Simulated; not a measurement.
**Collinear magnetic orders of Gd2InNi2**

Does Gd2InNi2 prefer parallel or opposed moments?

Program: an electronic-structure code. Level of theory: PBE with U = 4.8 eV on Gd f; plane-wave spin-polarised DFT, collinear, default PAW files, self-consistent single point. Results are calculated unless marked as measured.

### Step 1. The starting structure

Symmetry: Cmmm, No. 65, orthorhombic system. The conventional cell has a = 3.874 Å, b = 14.240 Å, c = 3.763 Å, α = 90.00°, β = 90.00°, γ = 90.00°. Nearest to Gd lie 6 Ni at 2.85 to 2.98 Å. Nearest to In lie 2 Ni at 2.85 Å. Ni has 2 Ni at 2.40 Å and 6 Gd at 2.85 to 2.98 Å and 1 In at 2.85 Å nearest. Farther neighbours are not listed.

Coordinates:

```cif
data_structure
_symmetry_space_group_name_H-M 'Cmmm'
_symmetry_Int_Tables_number 65
_cell_length_a 3.8742
_cell_length_b 14.2396
_cell_length_c 3.7626
_cell_angle_alpha 90.000
_cell_angle_beta 90.000
_cell_angle_gamma 90.000
_cell_volume 207.58
loop_
_atom_site_label
_atom_site_type_symbol
_atom_site_symmetry_multiplicity
_atom_site_Wyckoff_symbol
_atom_site_fract_x
_atom_site_fract_y
_atom_site_fract_z
_atom_site_occupancy
Gd1 Gd 4 j 0.50000 0.13702 0.50000 1
In1 In 2 a 0.00000 0.00000 0.00000 1
Ni1 Ni 4 i 0.50000 0.29969 0.00000 1
```

### Step 2. Order 1, typed as ferro ++++

The first start has every moment pointing the same way.

Input file input.yaml:

```yaml
crystal:
  lattice:
    - [1.93712009, -7.11978855, 0.0]
    - [1.93712009, 7.11978855, 0.0]
    - [0.0, 0.0, 3.76263584]
  atoms:
    - { symbol: Gd, position: [0.36297805, 0.63702195, 0.5], spin: 7.0 }
    - { symbol: Gd, position: [0.63702195, 0.36297805, 0.5], spin: 7.0 }
    - { symbol: In, position: [0.0, 0.0, 0.0] }
    - { symbol: Ni, position: [0.20031101, 0.79968899, 0.0], spin: 1.0 }
    - { symbol: Ni, position: [0.79968899, 0.20031101, 0.0], spin: 1.0 }
magnetization:
  spin_polarized: true
kpoints:
  mp_grid: { grid: [12, 12, 12] }
hamiltonian:
  xc: pbe
  hubbard:
    sites: [{ species: Gd, l: f, u_eff: 4.8 }]
    projectors: ortho-atomic
scf:
  occupations: { method: fermi_dirac, width: 0.15 }
  lower_state_search: "off"
checkpoint:
  write: ground.run
  compress: false
  write_wavefunctions: false
  write_every: 100000
output:
  write_density: true
  write_potential: true
  elf: true
  volumetric_format: npy
```

On the command line:

```console
$ dft run input.yaml --threads 4 --pin off --max-ram 8192MiB --backend cpu --events-out ev --progress --plain --runs-dir out
```

Numbers of over 12 decimals in the logs are rounded to 6 here.

Output:

```text
band count auto-derived: 62, from the close of a first SCF at 61 (N_el = 85.0; filled up to band 43; 61 by the electrons, moments and atoms)
Engine: dft, aarch64-unknown-linux-gnu
Pseudopotentials: kind: paw
Pseudopotential: Gd, paw, valence charge 18, recommended cutoff 420 eV (normal), Gd.paw
Pseudopotential: In, paw, valence charge 13, recommended cutoff 420 eV (normal), In.paw
Pseudopotential: Ni, paw, valence charge 18, recommended cutoff 420 eV (normal), Ni.paw
Functional definition: PBE
  parameter kappa = 0.804
  parameter beta = 0.066725
  exchange = pbe_x(kappa = kappa, mu = beta*pi^2/3)
  correlation = pbe_c(beta = beta)
Crystal: 5 atoms, lattice volume = 103.788 Å³
Basis set: ecut = 420 eV, 2037 PW (Γ)
Bands: 61, of which v1, the nominal top of the filled ones, is band 43 counted from 1 (42 counted from 0)
Symmetry: 8 space group operations
Space group: Cmmm (ITA 65), of the structure as read, at distance tolerance 4.7e-5 Å
Magnetic group: BNS 65.481 (UNI 579), of the structure as read, at distance tolerance 4.7e-5 Å
k-points: 301 of 1728
Non-local potential: Gd, projectors of the file, l = 0: 3, l = 1: 2, l = 2: 2, l = 3: 3
Non-local potential: In, projectors of the file, l = 0: 2, l = 1: 2, l = 2: 2, l = 3: 2
Non-local potential: Ni, projectors of the file, l = 0: 3, l = 1: 2, l = 2: 3, l = 3: 1
PAW form: soft (Blöchl's): semilocal exchange-correlation on the pseudo side does not see the compensation charge
PAW one-centre angular grid: Gd, 590 points (default); XC on 64 Gauss nodes
PAW one-centre angular grid: In, 590 points (default); XC on 64 Gauss nodes
PAW one-centre angular grid: Ni, 590 points (default); XC on 64 Gauss nodes
Initial density: superposition of atomic densities (chi_scale 0.1, normalization cell, long waves kept (reshape's long-wave potential 0.01 eV rms))
Starting moments: Σ|m| = 16 μB on 4 of 5 sites
Initial wavefunctions: pseudopotential atomic-orbital guess
Functional: x = pbe(κ = 0.804, μ = 0.219515), c = pbe(β = 0.066725)
SCF iter   1: F=—  HF=-35939.213353 eV  |F-HF|=—  |Δ(HF+E_count)|=         —  Δρ=2.47e-1 (↑1.93e-1 ↓2.47e-1)  dr2=1.02e1  dr2_m=4.56e1  M=15.807 μB ∫|m|=15.814 μB  β_m=0.30  ethr=3.10e-3  ⟨swp⟩=5.8  Hψ=125465  notcnv=0
preconditioner: auto → Kerker (q_TF=auto, 2.639 Å⁻¹)  [metal: Δε(μ)=0.000 eV  Ē_g=11.265 eV  σ=0.150 eV  W_gap=0.00  n_scr=30 (ndim 8)  ℏωp=29.4 eV  f_vac=0.000  D(μ)=3.72/eV (n_scr^D=30)]
spin=Collinear: Kerker preconditioning applied to the charge; magnetization (m = ρ↑ − ρ↓) channel mixes plain (no charge-response kernel on spin).
SCF iter   2: F=—  HF=-35941.305481 eV  |F-HF|=—  |Δ(HF+E_count)|=    2.09e0  Δρ=1.70e-1 (↑1.49e-1 ↓1.70e-1)  dr2=3.60e0  dr2_m=2.40e1  M=15.660 μB ∫|m|=15.671 μB  β_m=0.30  ethr=3.10e-3  ⟨swp⟩=2.9  Hψ=68763  notcnv=0  defer=499
SCF iter   3: F=—  HF=-35942.647309 eV  |F-HF|=—  |Δ(HF+E_count)|=    1.34e0  Δρ=1.30e-1 (↑1.06e-1 ↓1.30e-1)  dr2=4.70e0  dr2_m=1.28e1  M=15.287 μB ∫|m|=15.300 μB  β_m=0.30  ethr=3.10e-3  ⟨swp⟩=2.5  Hψ=63569  notcnv=0  defer=487
SCF iter   4: F=—  HF=-35943.155630 eV  |F-HF|=—  |Δ(HF+E_count)|=   5.08e-1  Δρ=8.52e-2 (↑8.40e-2 ↓8.52e-2)  dr2=3.87e-1  dr2_m=6.79e0  M=15.148 μB ∫|m|=15.171 μB  β_m=0.30  ethr=3.10e-3  ⟨swp⟩=2.5  Hψ=50594  notcnv=0  defer=400
SCF iter   5: F=—  HF=-35943.504904 eV  |F-HF|=—  |Δ(HF+E_count)|=   3.49e-1  Δρ=6.40e-2 (↑6.40e-2 ↓5.91e-2)  dr2=6.96e-2  dr2_m=3.59e0  M=15.002 μB ∫|m|=15.042 μB  β_m=0.30  ethr=4.56e-4  ⟨swp⟩=2.5  Hψ=71716  notcnv=0  defer=394
SCF iter   6: F=—  HF=-35943.747827 eV  |F-HF|=—  |Δ(HF+E_count)|=   2.43e-1  Δρ=4.53e-2 (↑4.53e-2 ↓4.31e-2)  dr2=8.77e-3  dr2_m=1.86e0  M=14.878 μB ∫|m|=14.940 μB  β_m=0.30  ethr=8.19e-5  ⟨swp⟩=2.5  Hψ=62855  notcnv=0  defer=300
SCF iter   7: F=—  HF=-35943.874309 eV  |F-HF|=—  |Δ(HF+E_count)|=   1.26e-1  Δρ=3.32e-2 (↑3.32e-2 ↓3.09e-2)  dr2=1.23e-2  dr2_m=9.74e-1  M=14.787 μB ∫|m|=14.878 μB  β_m=0.30  ethr=1.03e-5  ⟨swp⟩=2.0  Hψ=61890  notcnv=0  defer=300
SCF iter   8: F=—  HF=-35943.939605 eV  |F-HF|=—  |Δ(HF+E_count)|=   6.53e-2  Δρ=2.43e-2 (↑2.23e-2 ↓2.43e-2)  dr2=1.39e-2  dr2_m=5.15e-1  M=14.710 μB ∫|m|=14.844 μB  β_m=0.30  ethr=1.03e-5  ⟨swp⟩=2.0  Hψ=63146  notcnv=0  defer=300
Mixer restart at iter 8: flushing history
spin-set hold released at iteration 8 (site moments contracting): the magnetisation degrees of freedom join the quasi-Newton model from the next iteration; the mixer history was flushed
SCF iter   9: F=—  HF=-35943.976717 eV  |F-HF|=—  |Δ(HF+E_count)|=   3.71e-2  Δρ=1.75e-2 (↑1.75e-2 ↓1.66e-2)  dr2=3.96e-3  dr2_m=2.76e-1  M=14.655 μB ∫|m|=14.838 μB  β_m=0.65  ethr=1.03e-5  ⟨swp⟩=2.0  Hψ=53592  notcnv=0  defer=300
[...]
SCF iter  12: F=—  HF=-35944.022924 eV  |F-HF|=—  |Δ(HF+E_count)|=   9.80e-4  Δρ=1.67e-3 (↑1.67e-3 ↓1.10e-3)  dr2=3.54e-4  dr2_m=1.82e-3  M=14.454 μB ∫|m|=14.860 μB  β_m=0.85  ethr=3.27e-7  ⟨swp⟩=2.0  Hψ=62709  notcnv=0  defer=303
SCF iter  13: F=—  HF=-35944.023445 eV  |F-HF|=—  |Δ(HF+E_count)|=   5.20e-4  Δρ=8.13e-4 (↑8.13e-4 ↓5.47e-4)  dr2=1.68e-3  dr2_m=2.15e-5  M=14.424 μB ∫|m|=14.890 μB  β_m=0.76  ethr=3.27e-7  ⟨swp⟩=2.0  Hψ=55972  notcnv=0  defer=303
SCF iter  14: F=—  HF=-35944.023342 eV  |F-HF|=—  |Δ(HF+E_count)|=   1.02e-4  Δρ=7.40e-5 (↑7.40e-5 ↓4.70e-5)  dr2=6.55e-6  dr2_m=2.00e-6  M=14.426 μB ∫|m|=14.894 μB  β_m=0.71  ethr=3.27e-7  ⟨swp⟩=2.0  Hψ=48639  notcnv=0  defer=303
SCF iter  15: F=—  HF=-35944.023346 eV  |F-HF|=—  |Δ(HF+E_count)|=   3.26e-6  Δρ=1.00e-4 (↑8.22e-5 ↓1.00e-4)  dr2=2.46e-5  dr2_m=5.67e-7  M=14.427 μB ∫|m|=14.895 μB  β_m=0.71  ethr=7.70e-9  ⟨swp⟩=2.0  Hψ=58354  notcnv=0  defer=303
SCF iter  16: F=—  HF=-35944.023346 eV  |F-HF|=—  |Δ(HF+E_count)|=   8.61e-8  Δρ=3.37e-5 (↑3.37e-5 ↓9.71e-6)  dr2=1.41e-6  dr2_m=2.85e-7  M=14.428 μB ∫|m|=14.897 μB  β_m=0.82  ethr=7.70e-9  ⟨swp⟩=2.0  Hψ=48466  notcnv=0  defer=303
SCF iter  17: F=—  HF=-35944.023346 eV  |F-HF|=—  |Δ(HF+E_count)|=   3.55e-7  Δρ=2.17e-5 (↑2.17e-5 ↓1.23e-5)  dr2=9.99e-7  dr2_m=3.17e-8  M=14.428 μB ∫|m|=14.898 μB  β_m=0.91  ethr=1.66e-9  ⟨swp⟩=2.0  Hψ=42455  notcnv=0  defer=303
SCF iter  18: F=-35944.023346 eV  HF=-35944.023346 eV  |F-HF|=4.20e-8  |Δ(HF+E_count)|=   2.65e-9  Δρ=4.25e-6 (↑3.31e-6 ↓4.25e-6)  dr2=4.62e-8  dr2_m=9.33e-10  M=14.428 μB ∫|m|=14.899 μB  ethr=1.18e-10  ⟨swp⟩=5.6  Hψ=115369  notcnv=0
SCF 1, on 61 bands, converged in 18 iterations: F = -35944.023346 eV; the run's SCF on all bands comes behind
  greatest PAW one-centre occupation: 1.001 electrons in one spin orbital (limit 2), on the Ni atom at site 4 (counted from 0), in its partial waves of l = 1
The result of the SCF on 61 bands, without forces or a stress, told ahead of the SCF on all bands, whose result is the run's:
SCF converged after 18 iterations
Magnetization: 14.4279 μB (49.7140 up, 35.2860 down)
Absolute magnetization: 14.8967 μB (∫|ρ↑−ρ↓|, with the PAW one-centre terms)
Spin contamination: 0.1645 ħ² per cell (⟨S²⟩ above its minimum at these occupations)
Per-site moments (μB) at R_I (Å): [(7.070737, 1.174283), (7.070737, 1.174283), (-0.00719264, 1.176592), (-0.107243, 0.989565), (-0.107243, 0.989565)]
Free energy (F): -35944.023346 eV
Harris-Foulkes:  -35944.023346 eV  (|F-HF|=4.20e-8)
Internal energy: -35943.764692 eV  (E = F + TS)
E sigma→0 (E₀):  -35943.894019 eV
Entropy (-TS):   -0.258655 eV (-51.731 meV/atom)
Fermi energy:    14.285013 eV
--- Per-component energies (eV) ---
  E_band       = -696.384543
  E_kinetic    = 1625.462856
  E_local      = -14694.360103  (includes V_loc(G=0)·N_el)
  E_nonlocal   = 2210.537654
  E_hartree    = 6295.140532
  E_xc         = -855.665403
  E_vxc        = -829.235232  (∫ρ·V_xc dr)
  E_hubbard    = 0.197466  (on-site DFT+U / exact-exchange correction)
  E_vhub       = -33.338132  (the Hubbard potential's part of the band-sum identity)
  E_paw        = -20313.339846  (= ΣΔE_a)
  E_vpaw       = -1565.706276  (= ΣTr[D̂ρ^β])
  E_aug_tail   = 0.001130  (compensation charges beyond the density's cutoff)
  E_ewald      = -10211.738976
  E_smearing   = -0.258655  (= −TS)
  E_closure    = -0.000000  (closes the sum)
  Σ components = -35944.023346   (vs F -35944.023346, Δ=0.00e0)
--- Band table (eV; the first three rows and the last of 602) ---
  k-point 0 ↑: bands = [... 39 lower, 11.3153, 11.9303, 11.9312, 12.3354, 12.4859, 12.9554, 12.9604, 13.3624, ... 14 higher]
  k-point 1 ↑: bands = [... 39 lower, 11.3494, 11.8561, 12.0114, 12.2910, 12.4945, 12.9297, 12.9683, 13.3565, ... 14 higher]
  k-point 2 ↑: bands = [... 39 lower, 11.4321, 11.8040, 12.0789, 12.1850, 12.5359, 12.8644, 12.9902, 13.3356, ... 14 higher]
  k-point 300 ↓: bands = [... 39 lower, 16.9015, 16.9342, 16.9897, 17.0208, 17.0277, 17.0319, 17.0695, 17.0782, ... 14 higher]
Bands: 62, of which v1, the nominal top of the filled ones, is band 43 counted from 1 (42 counted from 0)
Initial density: handed on by an earlier stage of this run
Starting moments: Σ|m| = 16 μB on 4 of 5 sites; this step starts from the density that it was given
iter 1 solved again at ethr=5.16e-8 eV; its pass at ethr=3.10e-3 eV (dr2=4.38e-5 eV) is discarded
SCF iter   1: F=—  HF=-35944.023346 eV  |F-HF|=—  |Δ(HF+E_count)|=         —  Δρ=4.75e-6 (↑3.82e-6 ↓4.75e-6)  dr2=5.81e-8  dr2_m=1.01e-9  M=14.428 μB ∫|m|=14.899 μB  β_m=0.30  ethr=5.16e-8  ⟨swp⟩=3.8  Hψ=238617  notcnv=0
preconditioner: auto → Kerker (q_TF=auto, 2.639 Å⁻¹)  [metal: Δε(μ)=0.002 eV  Ē_g=12.080 eV  σ=0.150 eV  W_gap=0.00  n_scr=30 (ndim 8)  ℏωp=29.4 eV  f_vac=0.000  D(μ)=3.39/eV (n_scr^D=30)]
spin=Collinear: Kerker preconditioning applied to the charge; magnetization (m = ρ↑ − ρ↓) channel mixes plain (no charge-response kernel on spin).
SCF iter   2: F=-35944.023346 eV  HF=-35944.023346 eV  |F-HF|=7.72e-8  |Δ(HF+E_count)|=   4.68e-8  Δρ=6.02e-6 (↑6.02e-6 ↓3.83e-6)  dr2=7.69e-8  dr2_m=1.64e-9  M=14.428 μB ∫|m|=14.899 μB  ethr=6.84e-11  ⟨swp⟩=7.1  Hψ=143678  notcnv=0
SCF 2 converged in 2 iterations: F = -35944.023346 eV  dr2 = 7.69e-8
SCF converged after 20 iterations (18 of them on 61 bands)
Magnetization: 14.4279 μB (49.7140 up, 35.2860 down)
Absolute magnetization: 14.8968 μB (∫|ρ↑−ρ↓|, with the PAW one-centre terms)
Spin contamination: 0.1645 ħ² per cell (⟨S²⟩ above its minimum at these occupations)
Per-site moments (μB) at R_I (Å): [(7.070742, 1.174283), (7.070742, 1.174283), (-0.00719355, 1.176592), (-0.107254, 0.989565), (-0.107254, 0.989565)]
Free energy (F): -35944.023346 eV
Harris-Foulkes:  -35944.023346 eV  (|F-HF|=7.72e-8)
Internal energy: -35943.764680 eV  (E = F + TS)
E sigma→0 (E₀):  -35943.894013 eV
Entropy (-TS):   -0.258666 eV (-51.733 meV/atom)
Fermi energy:    14.285057 eV
--- Per-component energies (eV) ---
  E_band       = -696.379725
  E_kinetic    = 1625.464052
  E_local      = -14694.293027  (includes V_loc(G=0)·N_el)
  E_nonlocal   = 2210.522402
  E_hartree    = 6295.083000
  E_xc         = -855.667083
  E_vxc        = -829.237441  (∫ρ·V_xc dr)
  E_hubbard    = 0.197472  (on-site DFT+U / exact-exchange correction)
  E_vhub       = -33.338125  (the Hubbard potential's part of the band-sum identity)
  E_paw        = -20313.333651  (= ΣΔE_a)
  E_vpaw       = -1565.699858  (= ΣTr[D̂ρ^β])
  E_aug_tail   = 0.001130  (compensation charges beyond the density's cutoff)
  E_ewald      = -10211.738976
  E_smearing   = -0.258666  (= −TS)
  E_closure    = 0.000000  (closes the sum)
  Σ components = -35944.023346   (vs F -35944.023346, Δ=0.00e0)
--- Band table (eV; the first three rows and the last of 602) ---
  k-point 0 ↑: bands = [... 39 lower, 11.3154, 11.9305, 11.9313, 12.3355, 12.4859, 12.9555, 12.9606, 13.3625, ... 15 higher]
  k-point 1 ↑: bands = [... 39 lower, 11.3495, 11.8562, 12.0115, 12.2911, 12.4946, 12.9298, 12.9684, 13.3566, ... 15 higher]
  k-point 2 ↑: bands = [... 39 lower, 11.4322, 11.8041, 12.0790, 12.1851, 12.5360, 12.8645, 12.9903, 13.3357, ... 15 higher]
  k-point 300 ↓: bands = [... 39 lower, 16.9015, 16.9342, 16.9897, 17.0208, 17.0277, 17.0319, 17.0695, 17.0782, ... 15 higher]
Occupation matrices written to <dir>
```

The job ended after 3 min (4 threads of Arm Neoverse V1, shared host; peak memory 2.9 GiB).

In the SCF lines HF is the Harris–Foulkes energy and dr2 the Hartree energy of the density residual, in eV; the loop may stop once dr2 is under the threshold and the program's other checks hold. Hψ counts applications of the Hamiltonian.

Site moment by atom:

| atom | site moment (μB) |
| --- | --- |
| Gd1 | 7.07 |
| Gd2 | 7.07 |
| In3 | -0.01 |
| Ni4 | -0.11 |
| Ni5 | -0.11 |

The run ends ferromagnetic, with moments up to 7.07 μB; some typed moments fell under 0.15 μB.

Spin density in the bc plane of the conventional cell at fractional x = 0.000, with atoms of Gd and In and Ni within 0.2 Å of it.

Ten even steps from '0' (0 e/Å³) to '9' (12 e/Å³), each cell a mean:
```
0000000000000000000000000000000000000000
0000000000000000000000000000000000000000
0000000000000000000000000000000000000000
0000000000000132000000001320000000000000
0000000000000497100000004971000000000000
0000000000000375100000003751000000000000
0000000000000011000000000110000000000000
0000000000000000000000000000000000000000
0000000000000000000000000000000000000000
0000000000000000000000000000000000000000
```
Columns run along b (14.2 Å), rows up along c (3.8 Å), edges of the conventional cell, whose origin can differ from the input's. Atoms in or near the plane, at fractional coordinates: Gd at (0.64, 0.50), Gd at (0.36, 0.50), In at (0.00, 0.00), Ni at (0.80, 0.00), Ni at (0.20, 0.00).

Valence density in the bc plane of the conventional cell at fractional x = 0.000, with atoms of Gd and In and Ni within 0.2 Å of it. It is the smooth field of the valence electrons, not physical close to the nuclei.

Ten steps, logarithmic in the rise over the least value, from '0' (0 e/Å³) to '9' (42 e/Å³), each cell a mean:
```
6521014896200000000000000000014896200146
4310002443100000000000000000002443100024
1100000110001233100000012321000110000001
0000000000002565410000025653100000000000
0000000000013677520000136775200000000000
0000000000013576420000136764200000000000
0000000000002454310000024543100000000000
2100001221000121100000001211001221000012
5420013664100000000000000000013664100135
7521015997200000000000000000015997200146
```
Columns run along b (14.2 Å), rows up along c (3.8 Å), edges of the conventional cell, whose origin can differ from the input's. Atoms in or near the plane, at fractional coordinates: Gd at (0.64, 0.50), Gd at (0.36, 0.50), In at (0.00, 0.00), Ni at (0.80, 0.00), Ni at (0.20, 0.00).

ELF in the bc plane of the conventional cell at fractional x = 0.000, with atoms of Gd and In and Ni within 0.2 Å of it. It is the smooth field of the valence electrons, not physical close to the nuclei.

Ten even steps from '0' (0.01) to '9' (0.80), each cell a mean:
```
0123423564234211124554311123423564234320
2234432332232122112453111221222332244332
3334443222223677521342136774222223344433
3443333433226999941221279998413334333444
4443223343138957962121489579612443222344
4443223443138978961121389789512443322344
3344443333225899831231269997313333444433
3334433222222355312342124542222222344333
1233422443233111113554211112322443234321
0023323674234321124554321124423674233310
```
Columns run along b (14.2 Å), rows up along c (3.8 Å), edges of the conventional cell, whose origin can differ from the input's. Atoms in or near the plane, at fractional coordinates: Gd at (0.64, 0.50), Gd at (0.36, 0.50), In at (0.00, 0.00), Ni at (0.80, 0.00), Ni at (0.20, 0.00).

[end of part 1 of 2]

[Logs and program files are shortened in this print: banners, set-up blocks, solver, clock and traceback lines can be left out without a mark of their own.]

[Logs are printed without paths, hosts, clocks, repeated set-up lines and the standing remarks that a program may print on its own settings, such as how far it seeks lower states.]

[Hosts, paths, dates, database ids (printed as entryN), source tags and the programs' standing remarks are cut or masked in the printed files.]

[Where a cell is said to come from a database of computed structures, the database is the Materials Project.]
